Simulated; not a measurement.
**SrO (Fm-3m): Cu_Sr, q = 0**

One charge state (0) of a substitutional impurity in SrO (Fm-3m), run in a cell of 54 host atoms with 1 Sr taken out and 1 Cu put in.

Program: an electronic-structure code. Level of theory: plane-wave PAW DFT, r2SCAN; relaxation and single points of a defect supercell. Results are calculated unless marked as measured.

### Step 1. Starting point

The cell holds 54 atoms: 26 Sr, 27 O and 1 Cu. Its edges and angles: a = 10.947 Å, b = 10.947 Å, c = 10.947 Å, α = 60.0°, β = 60.0°, γ = 60.0°. It derives from SrO (space group Fm-3m). Nearest the centre at fractional (0.500, 0.500, 0.500): Cu27 at 0.00 Å, O30 at 2.58 Å, O36 at 2.58 Å, O52 at 2.58 Å, O48 at 2.58 Å, O46 at 2.58 Å, O34 at 2.58 Å, Sr11 at 3.65 Å.

The host's dielectric constants go in as inputs: 3.86 for the electrons alone, 21.43 with the ions, computed on the host (DFPT, PBEsol, on the r2SCAN cell), and a cell off the functional's own equilibrium shifts the ionic part.

The cell's shortest repeat is 10.9 Å.

The run is spin-polarised, with the moment locked to 1 μB.

### Step 2. Relaxing the atoms, r2SCAN

Random displacements of about 0.05 Å break the site symmetry at the start, so that the relaxation can reach a distorted minimum if there is one. Forces are taken at one point at (¼, ¼, ¼). The electron count is odd, so at least one spin is unpaired; this run locks the moment at 1 μB.

q0_M1.relax/input.yaml

```yaml
crystal:
  lattice:
    - [0.0, 7.74040792, 7.74040792]
    - [7.74040792, 0.0, 7.74040792]
    - [7.74040792, 7.74040792, 0.0]
  atoms:
    - { symbol: Sr, position: [0.16666667, 0.16666667, 0.16666667] }
    - { symbol: O, position: [0.0, 0.0, 0.0] }
    - { symbol: Sr, position: [0.16666667, 0.16666667, 0.5] }
    - { symbol: O, position: [0.0, 0.0, 0.33333333] }
    - { symbol: Sr, position: [0.16666667, 0.16666667, 0.83333333] }
    - { symbol: O, position: [0.0, 0.0, 0.66666667] }
    - { symbol: Sr, position: [0.16666667, 0.5, 0.16666667] }
    - { symbol: O, position: [0.0, 0.33333333, 0.0] }
    - { symbol: Sr, position: [0.16666667, 0.5, 0.5] }
    - { symbol: O, position: [0.0, 0.33333333, 0.33333333] }
    - { symbol: Sr, position: [0.16666667, 0.5, 0.83333333] }
    - { symbol: O, position: [0.0, 0.33333333, 0.66666667] }
    - { symbol: Sr, position: [0.16666667, 0.83333333, 0.16666667] }
    - { symbol: O, position: [0.0, 0.66666667, 0.0] }
    - { symbol: Sr, position: [0.16666667, 0.83333333, 0.5] }
    - { symbol: O, position: [0.0, 0.66666667, 0.33333333] }
    - { symbol: Sr, position: [0.16666667, 0.83333333, 0.83333333] }
    - { symbol: O, position: [0.0, 0.66666667, 0.66666667] }
    - { symbol: Sr, position: [0.5, 0.16666667, 0.16666667] }
    - { symbol: O, position: [0.33333333, 0.0, 0.0] }
    - { symbol: Sr, position: [0.5, 0.16666667, 0.5] }
    - { symbol: O, position: [0.33333333, 0.0, 0.33333333] }
    - { symbol: Sr, position: [0.5, 0.16666667, 0.83333333] }
    - { symbol: O, position: [0.33333333, 0.0, 0.66666667] }
    - { symbol: Sr, position: [0.5, 0.5, 0.16666667] }
    - { symbol: O, position: [0.33333333, 0.33333333, 0.0] }
    - { symbol: Cu, position: [0.5, 0.5, 0.5], spin: 1.0 }
    - { symbol: O, position: [0.33333333, 0.33333333, 0.33333333] }
    - { symbol: Sr, position: [0.5, 0.5, 0.83333333] }
    - { symbol: O, position: [0.33333333, 0.33333333, 0.66666667] }
    - { symbol: Sr, position: [0.5, 0.83333333, 0.16666667] }
    - { symbol: O, position: [0.33333333, 0.66666667, 0.0] }
    - { symbol: Sr, position: [0.5, 0.83333333, 0.5] }
    - { symbol: O, position: [0.33333333, 0.66666667, 0.33333333] }
    - { symbol: Sr, position: [0.5, 0.83333333, 0.83333333] }
    - { symbol: O, position: [0.33333333, 0.66666667, 0.66666667] }
    - { symbol: Sr, position: [0.83333333, 0.16666667, 0.16666667] }
    - { symbol: O, position: [0.66666667, 0.0, 0.0] }
    - { symbol: Sr, position: [0.83333333, 0.16666667, 0.5] }
    - { symbol: O, position: [0.66666667, 0.0, 0.33333333] }
    - { symbol: Sr, position: [0.83333333, 0.16666667, 0.83333333] }
    - { symbol: O, position: [0.66666667, 0.0, 0.66666667] }
    - { symbol: Sr, position: [0.83333333, 0.5, 0.16666667] }
    - { symbol: O, position: [0.66666667, 0.33333333, 0.0] }
    - { symbol: Sr, position: [0.83333333, 0.5, 0.5] }
    - { symbol: O, position: [0.66666667, 0.33333333, 0.33333333] }
    - { symbol: Sr, position: [0.83333333, 0.5, 0.83333333] }
    - { symbol: O, position: [0.66666667, 0.33333333, 0.66666667] }
    - { symbol: Sr, position: [0.83333333, 0.83333333, 0.16666667] }
    - { symbol: O, position: [0.66666667, 0.66666667, 0.0] }
    - { symbol: Sr, position: [0.83333333, 0.83333333, 0.5] }
    - { symbol: O, position: [0.66666667, 0.66666667, 0.33333333] }
    - { symbol: Sr, position: [0.83333333, 0.83333333, 0.83333333] }
    - { symbol: O, position: [0.66666667, 0.66666667, 0.66666667] }
  host:
    repeats: [3, 3, 3]
    atoms:
      - { symbol: Sr, position: [0.5, 0.5, 0.5] }
      - { symbol: O, position: [0.0, 0.0, 0.0] }
basis:
  ecutwfc: 500
  xc_grid: 2
hamiltonian:
  xc: r2scan
  pseudopotentials: { kind: paw, paw: { folder: soft_1 } }
kpoints:
  mp_grid: { grid: [1, 1, 1], shift: [0.25, 0.25, 0.25] }
magnetization:
  spin_polarized: true
  initial_magnetization: 1
  spin_locking: { lock_magnetization: hard }
scf:
  occupations: { method: fixed }
  max_iter: 60
output:
  forces: true
  charged_corrections:
    epsilon: 3.86
    static_epsilon: 21.43
    defect_position: [0.5, 0.5, 0.5]
relax:
  f_tol: 0.02
  max_steps: 80
  random_displacement: { amplitude: 0.05, seed: 857 }
checkpoint:
  write: "../q0_M1.relax.run"
  compress: false
  write_wavefunctions: true
  write_every: 100000
```

The run is started by

```console
$ dft run input.yaml --threads 4 --pin off --max-ram 15073MiB --backend cpu --events-out ev --progress --plain --runs-dir out
```

Numbers of over 12 decimals in the logs are rounded to 6 here.

Output:

```text
[... repeated set-up lines and file paths are left out, and long positions are rounded to six places ...]
Warning: This run holds its total moment fixed (magnetization.spin_locking.lock_magnetization: hard) and mixes its density by anderson or broyden (scf.mixing.algorithm, typed or taken by auto). [...]
Engine: dft, aarch64-unknown-linux-gnu
Pseudopotentials: kind: paw
Pseudopotential: Sr, paw, valence charge 10, recommended cutoff 500 eV (meta_gga), soft_1/Sr.paw
Pseudopotential: O, paw, valence charge 6, recommended cutoff 500 eV (meta_gga), soft_1/O.paw
Pseudopotential: Cu, paw, valence charge 19, recommended cutoff 500 eV (meta_gga), soft_1/Cu.paw
Functional definition: r2SCAN
  parameter k0 = 0.174
  parameter k1 = 0.065
  parameter a1 = 4.9479
  exchange = r2scan_x(k0 = k0, k1 = k1, a1 = a1)
  correlation = r2scan_c
Crystal: 54 atoms, lattice volume = 927.516 Å³
Basis set: ecut = 500 eV, 23505 PW (Γ), exchange–correlation on 160×160×160 points (8 copies of the dense FFT grid, shifted against one another)
Bands: 275, of which v1, the nominal top of the filled ones, is band 221 counted from 1 (220 counted from 0)
Symmetry: 1 space group operations
k-points: 1
Non-local potential: Sr, projectors of the file, l = 0: 3, l = 1: 2, l = 2: 2
Non-local potential: O, projectors of the file, l = 0: 2, l = 1: 2, l = 2: 1
Non-local potential: Cu, projectors of the file, l = 0: 3, l = 1: 2, l = 2: 3, l = 3: 1
PAW form: soft (Blöchl's): semilocal exchange-correlation on the pseudo side does not see the compensation charge
PAW frozen core: Sr, regenerated for the run's functional (the file was generated under x = pbe(κ = 0.804, μ = 0.219515), c = pbe(β = 0.066725))
PAW frozen core: O, regenerated for the run's functional (the file was generated under x = pbe(κ = 0.804, μ = 0.219515), c = pbe(β = 0.066725))
PAW frozen core: Cu, regenerated for the run's functional (the file was generated under x = pbe(κ = 0.804, μ = 0.219515), c = pbe(β = 0.066725))
PAW one-centre angular grid: Sr, 302 points (default); XC on 160 Gauss nodes
PAW one-centre angular grid: O, 302 points (default); XC on 160 Gauss nodes
PAW one-centre angular grid: Cu, 590 points (default); XC on 160 Gauss nodes
Initial density: superposition of atomic densities (chi_scale 0.1, normalization cell, long waves kept (reshape's long-wave potential 0.33 eV rms))
Starting moments: Σ|m| = 1 μB on 1 of 54 sites
Initial wavefunctions: pseudopotential atomic-orbital guess
Functional: x = r2scan, c = r2scan; τ floored in thin density (d = 2e-4 eV/Å³)
SCF iter   1: F=—  HF=-114548.435548 eV  |F-HF|=—  |Δ(HF+E_count)|=         —  Δρ=1.85e-1 (↑1.85e-1 ↓1.53e-1)  dr2=1.29e3  dr2_τ=1.60e0  dr2_m=2.41e0  M=1.000 μB ∫|m|=1.018 μB  β_m=1.20  ethr=3.10e-3  ⟨swp⟩=11.0  Hψ=3149  notcnv=0  defer=100
preconditioner: auto → Resta (q_TF=auto, 2.410 Å⁻¹)  ε∞=3.2  [insulator: Δε(μ)=0.010 eV  Ē_g=15.879 eV  n_scr=228 (ndim 8)  ℏωp=23.8 eV  f_vac=0.000  ε∞_Penn≈3.2]
spin=Collinear: Resta preconditioning applied to the charge; magnetization (m = ρ↑ − ρ↓) channel mixes plain (no charge-response kernel on spin).
SCF iter   2: F=—  HF=-114584.791418 eV  |F-HF|=—  |Δ(HF+E_count)|=    3.64e1  Δρ=8.68e-2 (↑8.68e-2 ↓8.18e-2)  dr2=1.96e2  dr2_τ=1.94e0  dr2_m=1.55e-1  M=1.000 μB ∫|m|=1.227 μB  β_m=1.20  ethr=3.10e-3  ⟨swp⟩=5.5  Hψ=2691  notcnv=0  defer=106  κ⁻¹=1.0e0(r=1)
SCF iter   3: F=—  HF=-114520.744975 eV  |F-HF|=—  |Δ(HF+E_count)|=    6.40e1  Δρ=5.52e-2 (↑5.52e-2 ↓5.39e-2)  dr2=7.99e1  dr2_τ=1.33e-1  dr2_m=2.69e-2  M=1.000 μB ∫|m|=1.166 μB  β_m=1.20  ethr=3.10e-3  ⟨swp⟩=7.0  Hψ=2162  notcnv=0  defer=103  κ⁻¹=2.7e-3(r=2)
SCF iter   4: F=—  HF=-114500.214494 eV  |F-HF|=—  |Δ(HF+E_count)|=    2.05e1  Δρ=2.47e-2 (↑2.47e-2 ↓2.38e-2)  dr2=1.96e1  dr2_τ=7.39e-2  dr2_m=5.47e-2  M=1.000 μB ∫|m|=1.233 μB  β_m=1.20  ethr=3.10e-3  ⟨swp⟩=5.0  Hψ=1681  notcnv=0  defer=102  κ⁻¹=1.4e-3(r=3)
SCF iter   5: F=—  HF=-114500.112950 eV  |F-HF|=—  |Δ(HF+E_count)|=   1.02e-1  Δρ=2.45e-2 (↑7.23e-3 ↓2.45e-2)  dr2=4.00e0  dr2_τ=3.51e-2  dr2_m=1.51e0  M=1.000 μB ∫|m|=1.398 μB  β_m=1.20  ethr=3.10e-3  ⟨swp⟩=5.5  Hψ=1084  notcnv=0  defer=100  κ⁻¹=8.3e-4(r=4)
SCF iter   6: F=—  HF=-114499.544614 eV  |F-HF|=—  |Δ(HF+E_count)|=   5.68e-1  Δρ=8.05e-3 (↑6.09e-3 ↓8.05e-3)  dr2=1.62e0  dr2_τ=1.89e-2  dr2_m=7.14e-2  M=1.000 μB ∫|m|=1.308 μB  β_m=1.20  ethr=9.07e-4  ⟨swp⟩=3.0  Hψ=1038  notcnv=0  defer=102  κ⁻¹=1.5e-4(r=5)
SCF iter   7: F=—  HF=-114499.394542 eV  |F-HF|=—  |Δ(HF+E_count)|=   1.50e-1  Δρ=6.06e-3 (↑5.53e-3 ↓6.06e-3)  dr2=8.82e-1  dr2_τ=9.71e-3  dr2_m=2.53e-2  M=1.000 μB ∫|m|=1.291 μB  β_m=1.20  ethr=3.67e-4  ⟨swp⟩=4.0  Hψ=1043  notcnv=0  defer=103  κ⁻¹=1.4e-4(r=6)
SCF iter   8: F=—  HF=-114499.448919 eV  |F-HF|=—  |Δ(HF+E_count)|=   5.44e-2  Δρ=4.19e-3 (↑4.19e-3 ↓3.00e-3)  dr2=1.29e-1  dr2_τ=3.02e-3  dr2_m=8.15e-2  M=1.000 μB ∫|m|=1.232 μB  β_m=1.20  ethr=2.00e-4  ⟨swp⟩=4.0  Hψ=905  notcnv=0  defer=104  κ⁻¹=2.5e-5(r=7)
SCF iter   9: F=—  HF=-114499.696219 eV  |F-HF|=—  |Δ(HF+E_count)|=   2.47e-1  Δρ=2.66e-3 (↑1.87e-3 ↓2.66e-3)  dr2=1.62e-1  dr2_τ=5.54e-4  dr2_m=1.94e-3  M=1.000 μB ∫|m|=1.219 μB  β_m=1.20  ethr=2.93e-5  ⟨swp⟩=4.5  Hψ=1042  notcnv=0  defer=105  κ⁻¹=3.4e-6(r=8)
SCF iter  10: F=—  HF=-114499.710259 eV  |F-HF|=—  |Δ(HF+E_count)|=   1.40e-2  Δρ=1.33e-3 (↑9.01e-4 ↓1.33e-3)  dr2=3.29e-2  dr2_τ=1.90e-4  dr2_m=1.05e-3  M=1.000 μB ∫|m|=1.212 μB  β_m=1.20  ethr=2.93e-5  ⟨swp⟩=5.5  Hψ=908  notcnv=0  defer=105  κ⁻¹=3.4e-5(r=8)
SCF iter  11: F=—  HF=-114499.710815 eV  |F-HF|=—  |Δ(HF+E_count)|=   5.56e-4  Δρ=1.03e-3 (↑4.93e-4 ↓1.03e-3)  dr2=9.30e-3  dr2_τ=7.92e-5  dr2_m=1.70e-3  M=1.000 μB ∫|m|=1.209 μB  β_m=1.20  ethr=7.45e-6  ⟨swp⟩=5.0  Hψ=975  notcnv=0  defer=105  κ⁻¹=1.3e-5(r=8)
SCF iter  12: F=—  HF=-114499.714316 eV  |F-HF|=—  |Δ(HF+E_count)|=   3.50e-3  Δρ=3.26e-4 (↑2.78e-4 ↓3.26e-4)  dr2=1.56e-3  dr2_τ=2.14e-5  dr2_m=3.14e-5  M=1.000 μB ∫|m|=1.215 μB  β_m=1.20  ethr=2.11e-6  ⟨swp⟩=2.0  Hψ=948  notcnv=0  defer=105  κ⁻¹=1.0e-5(r=8)
SCF iter  13: F=—  HF=-114499.715541 eV  |F-HF|=—  |Δ(HF+E_count)|=   1.22e-3  Δρ=2.67e-4 (↑1.42e-4 ↓2.67e-4)  dr2=8.53e-4  dr2_τ=7.22e-6  dr2_m=6.66e-5  M=1.000 μB ∫|m|=1.216 μB  β_m=1.20  ethr=3.55e-7  ⟨swp⟩=2.0  Hψ=967  notcnv=0  defer=105  κ⁻¹=8.9e-5(r=8)
SCF iter  14: F=—  HF=-114499.715957 eV  |F-HF|=—  |Δ(HF+E_count)|=   4.17e-4  Δρ=1.36e-4 (↑4.74e-5 ↓1.36e-4)  dr2=2.09e-4  dr2_τ=2.10e-6  dr2_m=2.95e-5  M=1.000 μB ∫|m|=1.216 μB  β_m=1.20  ethr=1.93e-7  ⟨swp⟩=2.5  Hψ=900  notcnv=0  defer=105  κ⁻¹=2.1e-5(r=8)
[...]
relax step   9: F+E_penalty+E_count = -114500.76588383 eV  Δ(F+E_penalty+E_count) = -1.170e-3 eV  max|allowed force component| = 7.179e-2 eV/Å  Δτ_max = 0.0389 Å  (8 SCF iters, dr2 threshold 1.46e-6 eV, accepted)
relax step  10: F+E_penalty+E_count = -114500.76860168 eV  Δ(F+E_penalty+E_count) = -2.718e-3 eV  max|allowed force component| = 2.118e-2 eV/Å  Δτ_max = 0.0156 Å  (7 SCF iters, dr2 threshold 9.86e-7 eV, accepted)
SCF iter   1: F=—  HF=-114500.766676 eV  |F-HF|=—  |Δ(HF+E_count)|=         —  Δρ=1.16e-4 (↑9.43e-5 ↓1.16e-4)  dr2=2.26e-4  dr2_τ=4.34e-4  dr2_m=2.13e-5  M=1.000 μB ∫|m|=1.153 μB  β_m=1.20  ethr=3.97e-7  ⟨swp⟩=5.0  Hψ=1208  notcnv=0  defer=105
SCF iter   2: F=—  HF=-114500.767103 eV  |F-HF|=—  |Δ(HF+E_count)|=   4.27e-4  Δρ=5.79e-5 (↑5.79e-5 ↓5.69e-5)  dr2=7.92e-5  dr2_τ=1.29e-6  dr2_m=7.73e-7  M=1.000 μB ∫|m|=1.153 μB  β_m=1.20  ethr=5.12e-8  ⟨swp⟩=2.0  Hψ=1031  notcnv=0  defer=105  κ⁻¹=1.0e0(r=1)
SCF iter   3: F=—  HF=-114500.768799 eV  |F-HF|=—  |Δ(HF+E_count)|=   1.70e-3  Δρ=3.77e-5 (↑3.73e-5 ↓3.77e-5)  dr2=3.07e-5  dr2_τ=4.45e-7  dr2_m=1.66e-7  M=1.000 μB ∫|m|=1.153 μB  β_m=1.20  ethr=1.80e-8  ⟨swp⟩=2.0  Hψ=730  notcnv=0  defer=94  κ⁻¹=2.8e-2(r=2)
SCF iter   4: F=—  HF=-114500.768801 eV  |F-HF|=—  |Δ(HF+E_count)|=   1.74e-6  Δρ=1.35e-5 (↑1.34e-5 ↓1.35e-5)  dr2=3.25e-6  dr2_τ=6.70e-8  dr2_m=1.73e-7  M=1.000 μB ∫|m|=1.153 μB  β_m=1.20  ethr=6.95e-9  ⟨swp⟩=2.0  Hψ=897  notcnv=0  defer=94  κ⁻¹=6.5e-3(r=3)
SCF iter   5: F=—  HF=-114500.768802 eV  |F-HF|=—  |Δ(HF+E_count)|=   9.90e-7  Δρ=5.89e-6 (↑5.75e-6 ↓5.89e-6)  dr2=8.71e-7  dr2_τ=1.35e-8  dr2_m=9.73e-9  M=1.000 μB ∫|m|=1.153 μB  β_m=1.20  ethr=7.36e-10  ⟨swp⟩=2.0  Hψ=897  notcnv=0  defer=94  κ⁻¹=9.4e-4(r=4)
SCF iter   6: F=—  HF=-114500.768802 eV  |F-HF|=—  |Δ(HF+E_count)|=   1.77e-7  Δρ=2.79e-6 (↑2.79e-6 ↓2.76e-6)  dr2=2.58e-7  dr2_τ=3.22e-9  dr2_m=9.21e-10  M=1.000 μB ∫|m|=1.153 μB  β_m=1.20  ethr=1.98e-10  ⟨swp⟩=2.0  Hψ=817  notcnv=0  defer=94  κ⁻¹=1.8e-4(r=5)
SCF iter   7: F=-114500.768802 eV  HF=-114500.768802 eV  |F-HF|=5.18e-9  |Δ(HF+E_count)|=   4.47e-8  Δρ=1.02e-6 (↑1.02e-6 ↓1.01e-6)  dr2=2.36e-8  dr2_τ=4.04e-10  dr2_m=2.67e-10  M=1.000 μB ∫|m|=1.153 μB  ethr=2.27e-11  ⟨swp⟩=4.0  Hψ=1742  notcnv=0
SCF 11 converged in 7 iterations: F = -114500.768802 eV  dr2 = 2.36e-8
relax step  11: F+E_penalty+E_count = -114500.76880202 eV  Δ(F+E_penalty+E_count) = -2.003e-4 eV  max|allowed force component| = 1.813e-3 eV/Å  Δτ_max = 0.0026 Å  (7 SCF iters, accepted)
NSCF: frozen V_eff on 1 k-points
the band table was solved once a step of the walk had ended and its energy, with any forces and stress, was formed, with the checks that follow a solve (2900 applications of the Hamiltonian). They found nothing against the state; [...]
iter 1 solved again at ethr=5.40e-12 eV; its pass at ethr=3.10e-3 eV (dr2=2.38e-8 eV) is discarded
SCF iter   1: F=—  HF=-114500.768802 eV  |F-HF|=—  |Δ(HF+E_count)|=         —  Δρ=1.02e-6 (↑1.02e-6 ↓1.01e-6)  dr2=2.37e-8  dr2_τ=4.04e-10  dr2_m=2.68e-10  M=1.000 μB ∫|m|=1.153 μB  β_m=1.20  ethr=5.40e-12  ⟨swp⟩=2.5  Hψ=1831  notcnv=0
SCF iter   2: F=-114500.768802 eV  HF=-114500.768802 eV  |F-HF|=3.80e-9  |Δ(HF+E_count)|=   3.68e-9  Δρ=7.30e-7 (↑7.24e-7 ↓7.30e-7)  dr2=1.38e-8  dr2_τ=1.98e-10  dr2_m=3.51e-11  M=1.000 μB ∫|m|=1.153 μB  ethr=5.37e-12  ⟨swp⟩=3.0  Hψ=1137  notcnv=0
SCF 12 converged in 2 iterations: F = -114500.768802 eV  dr2 = 1.38e-8
NSCF: frozen V_eff on 1 k-points
the band table was solved once a step of the walk had ended and its energy, with any forces and stress, was formed, with the checks that follow a solve (1952 applications of the Hamiltonian). They found nothing against the state; [...]
SCF converged after 2 iterations
Stability not checked: this state was not tested for a lower state beside it, because the mixer in use, unlike msr1, does not test its closes by its own steps (another_mixer; see scf.mixing.algorithm and scf.lower_state_search)
Magnetization: 1.0000 μB (221.0000 up, 220.0000 down)
Absolute magnetization: 1.1467 μB (∫|ρ↑−ρ↓|, with the PAW one-centre terms)
Spin contamination: 0.0034 ħ² per cell (⟨S²⟩ above its minimum at these occupations)
Per-site moments (μB) at R_I (Å): [(5.376964056498764e-6, 1.062096), (0.00453306, 1.035748), (-8.117957647740875e-6, 1.061780), [... 51 left out ...]
Free energy (F): -114500.768802 eV
Harris-Foulkes:  -114500.768802 eV  (|F-HF|=3.80e-9)
Internal energy: -114500.768802 eV  (E = F + TS)
E sigma→0 (E₀):  -114500.768802 eV
Fermi energy:    7.818034 (↑ 7.625000, ↓ 7.818034) eV
--- Per-component energies (eV) ---
  E_band       = -2438.958493
  E_kinetic    = 10959.361592
  E_local      = -30539.469094  (includes V_loc(G=0)·N_el)
  E_nonlocal   = 8338.347440
  E_hartree    = 9422.866921
  E_xc         = -6318.863584
  E_vxc        = -7357.909509  (∫ρ·V_xc dr)
  E_paw        = -76774.199052  (= ΣΔE_a)
  E_vpaw       = -3108.593522  (= ΣTr[D̂ρ^β])
  E_aug_tail   = 0.007636  (compensation charges beyond the density's cutoff)
  E_vtau       = 423.563209  (kinetic-family band-sum trace: ∫τ·v_τ [+ j·A + Jᵃ·Aᵃ] dr)
  E_ewald      = -29583.860203
  E_core_change = -4.960458  (= ΣΔE_core)
  E_smearing   = -0.000000  (= −TS)
  E_closure    = 0.000000  (closes the sum)
  Σ components = -114500.768802   (vs F -114500.768802, Δ=0.00e0)
--- Forces (eV/Å), atoms counted from 1 ---
  atom   1  Sr     0.00034829    -0.00019101     0.00056588
  atom   2  O     -0.00111459    -0.00010746     0.00014975
  [... 6 atoms left out ...]
  atom   9  Sr     0.00031474    -0.00031989    -0.00034496
  [... 1 atom left out ...]
  atom  11  Sr     0.00196937    -0.00030177    -0.00075637
  [... 3 atoms left out ...]
  atom  15  Sr     0.00004190    -0.00035945    -0.00013271
  [... 11 atoms left out ...]
  atom  27  Cu     0.00022585     0.00018108     0.00041093
  [... 2 atoms left out ...]
  atom  30  O     -0.00059419    -0.00001389     0.00034713
  [... 3 atoms left out ...]
  atom  34  O      0.00012509     0.00089756     0.00039485
  [... 1 atom left out ...]
  atom  36  O      0.00054194     0.00002904    -0.00018294
  [... 9 atoms left out ...]
  atom  46  O      0.00044025     0.00000342     0.00086100
  [... 1 atom left out ...]
  atom  48  O      0.00013882    -0.00070695     0.00036050
  [... 3 atoms left out ...]
  atom  52  O     -0.00136463    -0.00002387    -0.00041000
  [... 2 atoms left out ...]
  max |Σ_I F_I| component: 9.02e-3 eV/Å
--- Band table (eV) ---
  k-point 0 ↑: bands = ["-108.3034", "-64.7847", "-64.1365", "-63.3922", [... 267 left out ...] "15.3772", "15.4200", "15.4940", "15.5565"]
  k-point 0 ↓: bands = ["-107.1996", "-63.1004", "-63.0483", "-62.9868", [... 267 left out ...] "15.3851", "15.4251", "15.4974", "15.5611"]
--- Relaxed structure (11 steps of the walk, 10 accepted, 0 SCFs on fresh bases) ---
  F+E_penalty+E_count = -114500.76880202 eV   max|allowed force component| = 1.813e-3 eV/Å
  atoms:
    - { symbol: Sr, position: [0.166752, 0.167297, 0.166290] }
    - { symbol: O, position: [0.005079, -0.004434, -0.004601] }
    [... 6 atoms left out ...]
    - { symbol: Sr, position: [0.172348, 0.506131, 0.495811] }
    [... 1 atom left out ...]
    - { symbol: Sr, position: [0.168125, 0.501428, 0.832322] }
    [... 3 atoms left out ...]
    - { symbol: Sr, position: [0.168374, 0.832268, 0.495840] }
    [... 11 atoms left out ...]
    - { symbol: Cu, position: [0.475523, 0.525162, 0.524855] }
    [... 2 atoms left out ...]
    - { symbol: O, position: [0.366704, 0.376919, 0.633677] }
    [... 3 atoms left out ...]
    - { symbol: O, position: [0.321258, 0.679383, 0.320345] }
    [... 1 atom left out ...]
    - { symbol: O, position: [0.341281, 0.659286, 0.659229] }
    [... 9 atoms left out ...]
    - { symbol: O, position: [0.681261, 0.319307, 0.319078] }
    [... 1 atom left out ...]
    - { symbol: O, position: [0.680064, 0.320612, 0.679284] }
    [... 3 atoms left out ...]
    - { symbol: O, position: [0.623634, 0.633931, 0.376850] }
    [... 2 atoms left out ...]
```

Wall time 9.4 min (4 threads of Arm Neoverse V1, shared host); peak memory 3.9 GiB.

[end of part 1 of 2]

[Logs are printed without paths, hosts, clocks, repeated set-up lines and the standing remarks that a program may print on its own settings, such as how far it seeks lower states.]

[Hosts, paths, dates, database ids (printed as entryN), source tags and the programs' standing remarks are cut or masked in the printed files.]

[A defect's name tells the site on which it was built; relaxed atoms can leave that site.]

[For some hosts the program warned that the k-mesh of the response run may be too coarse for force constants and the static dielectric constant; such warnings are not shown here.]
